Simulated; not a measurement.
# Deformation potentials of the E2g Raman mode of hcp beryllium, and its line shift with stress in a c-plane film

I want to know whether the Raman line of beryllium can serve as a stress gauge for a film grown with its c axis upright. A pressure coefficient alone won't do, because a film is squeezed or stretched in its plane and is free along its normal. I therefore need the response to in-plane and axial strain separately, and one hydrostatic run, kept out of the fit, to test them.

## The law

In the E2g mode, neighbouring basal planes slide against each other, in either of two equivalent in-plane directions. I expand the frequency to first order in strain, which is the main approximation. If the strain keeps the hexagonal symmetry, the two directions stay equivalent and the pair does not split. Only two strain combinations can then enter:

$$\Delta\omega=a\,(\varepsilon_{xx}+\varepsilon_{yy})+b\,\varepsilon_{zz}.$$

Unequal in-plane strains or an in-plane shear would split the pair and need a third potential, which this estimate leaves out.

Two paths with different ratios of the two parts fix $a$ and $b$. On the biaxial path the plane is strained and the c axis relaxes; on the uniaxial path the stress acts along c and the plane relaxes. The frequencies are computed, harmonic, and at the LDA level. Starting structures of one or more of the runs came from the Crystallography Open Database.

| quantity | symbol | value | unit | origin |
| --- | --- | --- | --- | --- |
| frequency at rest | $\omega_0$ | 478.27 | cm⁻¹ | computed [1] |
| pressure of the withheld run | $P^*$ | 2.743 | GPa | computed [1] |
| its strain along a | $\varepsilon_{xx}^*$ | −0.7050 | % | computed [1] |
| its strain along c | $\varepsilon_{zz}^*$ | −0.6070 | % | computed [1] |
| nominal setting of that run (volume ratio) | $x^*$ | 0.98 | – | imposed in the run |
| shift read from a spectrum | $\Delta\omega$ | 0.4 | cm⁻¹ | chosen condition |

[1] Computed: unnamed code, plane waves and PAW, LDA, linear response at the zone centre, on cells relaxed at the same level.

Rows at ±1 % on the two paths (computed: unnamed code, plane waves and PAW, LDA, linear response at the zone centre, on cells relaxed at the same level):

| path | ε_xx (%) | ε_zz (%) | σ (GPa, tension +) | ω (cm⁻¹) |
| --- | --- | --- | --- | --- |
| biaxial | −1.000 | 0.064 | −3.792 | 480.14 |
| biaxial | 1.000 | −0.082 | 3.431 | 476.84 |
| uniaxial | 0.050 | −1.000 | −4.086 | 488.14 |
| uniaxial | −0.032 | 1.000 | 3.932 | 469.04 |

## Two equations, two potentials

I take differences between the +1 % and −1 % rows, so that the rest frequency drops out and quadratic terms largely cancel. Dividing by 100 turns per cent into plain strain. With $X=\Delta(\varepsilon_{xx}+\varepsilon_{yy})$ and $Z=\Delta\varepsilon_{zz}$, the biaxial path gives

$$X_1=\frac{2\,[1.000-(-1.000)]}{100}=0.04000,\qquad Z_1=\frac{-0.082-0.064}{100}=-0.001460,$$

$$\Delta_1=476.84-480.14=-3.300\ \text{cm}^{-1},$$

and the uniaxial path gives

$$X_2=\frac{2\,(-0.032-0.050)}{100}=-0.001640,\qquad Z_2=\frac{1.000-(-1.000)}{100}=0.02000,$$

$$\Delta_2=469.04-488.14=-19.10\ \text{cm}^{-1}.$$

The determinant is

$$\det=X_1Z_2-X_2Z_1=0.04000\times0.02000-(-0.001640)(-0.001460)=7.976\times10^{-4}.$$

Cramer's rule then yields

$$a=\frac{\Delta_1Z_2-\Delta_2Z_1}{\det}=\frac{(-3.300)(0.02000)-(-19.10)(-0.001460)}{7.976\times10^{-4}}=-117.7\ \text{cm}^{-1},$$

$$b=\frac{X_1\Delta_2-X_2\Delta_1}{\det}=\frac{(0.04000)(-19.10)-(-0.001640)(-3.300)}{7.976\times10^{-4}}=-964.7\ \text{cm}^{-1}.$$

Both are frequencies per unit strain. A picture of springs between neighbouring planes suggests why $b$ is so much larger. Compression along c shortens these springs and also tilts them towards the sliding direction, and both effects stiffen the mode. Compression in the plane shortens them too, but tilts them away, so the effects oppose each other. This is an argument for the trend, not a calculation of it.

## The hydrostatic case

Equal stress does not mean equal strain in this crystal, so I use the two strains of the withheld run:

$$\Delta\omega^*=\frac{2a\,\varepsilon_{xx}^*+b\,\varepsilon_{zz}^*}{100}=\frac{2(-117.7)(-0.7050)+(-964.7)(-0.6070)}{100}=\frac{166.0+585.6}{100}=7.52\ \text{cm}^{-1}.$$

The predicted frequency at 2.743 GPa is $478.27+7.52=485.79$ cm⁻¹. The mean pressure coefficient is

$$k_P=\frac{\Delta\omega^*}{P^*}=\frac{7.52}{2.743}=2.74\ \text{cm}^{-1}/\text{GPa}.$$

## The film

With the c axis free, the biaxial rows give the film coefficient directly, tension counted positive:

$$k_\sigma=\frac{\Delta_1}{\Delta\sigma}=\frac{-3.300}{3.431-(-3.792)}=-0.457\ \text{cm}^{-1}/\text{GPa}.$$

It is small because it is a difference. Of the −3.3 cm⁻¹ on this path, the in-plane strain supplies about −4.7 and the opposite strain along c about +1.4. The large $b$ thus makes a small transverse contraction matter. If that contraction were wrong by a third, which I take as a rough allowance for so small an elastic response, $k_\sigma$ would change by about 14 %.

For an upward shift of 0.4 cm⁻¹ read from a spectrum,

$$\sigma=\frac{\Delta\omega}{k_\sigma}=\frac{0.4000}{-0.457}=-0.875\ \text{GPa},$$

$$\varepsilon_{xx}=\frac{0.4000\times[1.000-(-1.000)]\,\%}{-3.300}=-0.242\ \%.$$

The film would be under compression.

## Against the full calculation and a measurement

| quantity | this estimate | held against | unit | estimate less reference |
| --- | --- | --- | --- | --- |
| shift under hydrostatic stress | 7.52 | 7.51 (a) | cm⁻¹ | +0.010 (+0.1 %) |
| frequency at rest, against measurement (context) | 478.27 | 455 (b) | cm⁻¹ | +23 (+5.1 %) |

(a) Full calculation of the withheld run, as in [1].

(b) Measured: "D retention and material defects probed using Raman microscopy in JET limiter samples and beryllium-based synthesized samples" (2021, arXiv:2109.15077); Raman spectroscopy; crystalline beryllium, reference value from earlier work; literature value quoted in the methods section; measurement temperature and sample not stated.

The predicted hydrostatic shift agrees with the full calculation within the rounding of the frequencies. That is closer than a linear law deserves. The midpoints of the two pairs of rows lie about 0.2 and 0.3 cm⁻¹ above the rest frequency. This is curvature, as full calculations at larger strains on both paths show. Scaled with the square of the strain, it would add about 0.2 cm⁻¹ at the test point, or 3 % of the shift. Under hydrostatic strain the full calculations show much less curvature than that, so a cross term between the two strains cancels most of it. I trust the linear law here to a few per cent.

The test also leans mostly on $b$, which supplies nearly four fifths of the shift. An error of 10 % in $a$ would move the prediction by only about 2 %. And since the reference shares the LDA level, it tests the linear two-potential form, not the functional.

The rest frequency is a separate matter. It lies 23 cm⁻¹ above the measured value, a literature figure quoted in arXiv:2109.15077 without sample or temperature. LDA usually makes the volume of a light metal too small by several per cent. The withheld run, at 0.98 of the rest volume, shows what that does: a volume 5 % too small would raise the line by nearly 20 cm⁻¹. This argues that the volume error is the main cause. Thermal and anharmonic softening, absent from the calculation, would act in the same direction.

## Using the line as a stress gauge

I would measure the film against a stress-free beryllium sample on the same spectrometer at the same temperature, and convert only the difference with $k_\sigma$. The computed rest frequency must not serve as the zero: its error is far larger than any likely stress shift. Nor may $k_P$ replace $k_\sigma$, since it would understate the size of the film stress about sixfold.

The weak point is sensitivity. An uncertainty of 0.2 cm⁻¹ in the line position means about 0.4 GPa, half of the stress found above, and modest laser heating can shift the line by a similar amount. The gauge can therefore give the sign of a stress near 1 GPa and its rough size, which is enough to sort strongly stressed films from relaxed ones. It can't support a design margin of 0.1 GPa. That would need line positions good to better than 0.05 cm⁻¹ and a coefficient calibrated on a film of known stress, for instance from wafer curvature.

Measured cost of this study's runs, whether or not they are used above (LDA, Be, 2 atoms, cutoff 420 eV), all on 4 threads of Arm Neoverse V2, shared host:

| run | k-mesh | runs | wall time |
| --- | --- | --- | --- |
| cell relaxation | 9×9×6 | 2 | 0.68 s each |
| cell relaxation | 21×21×12 | 2 | 2.2 to 2.5 s each |
| cell relaxation | 24×24×12 | 27 | 2.6 to 6.9 s each |
| DFPT phonons | 24×24×12 | 27 | 4.5 to 5.2 s each |
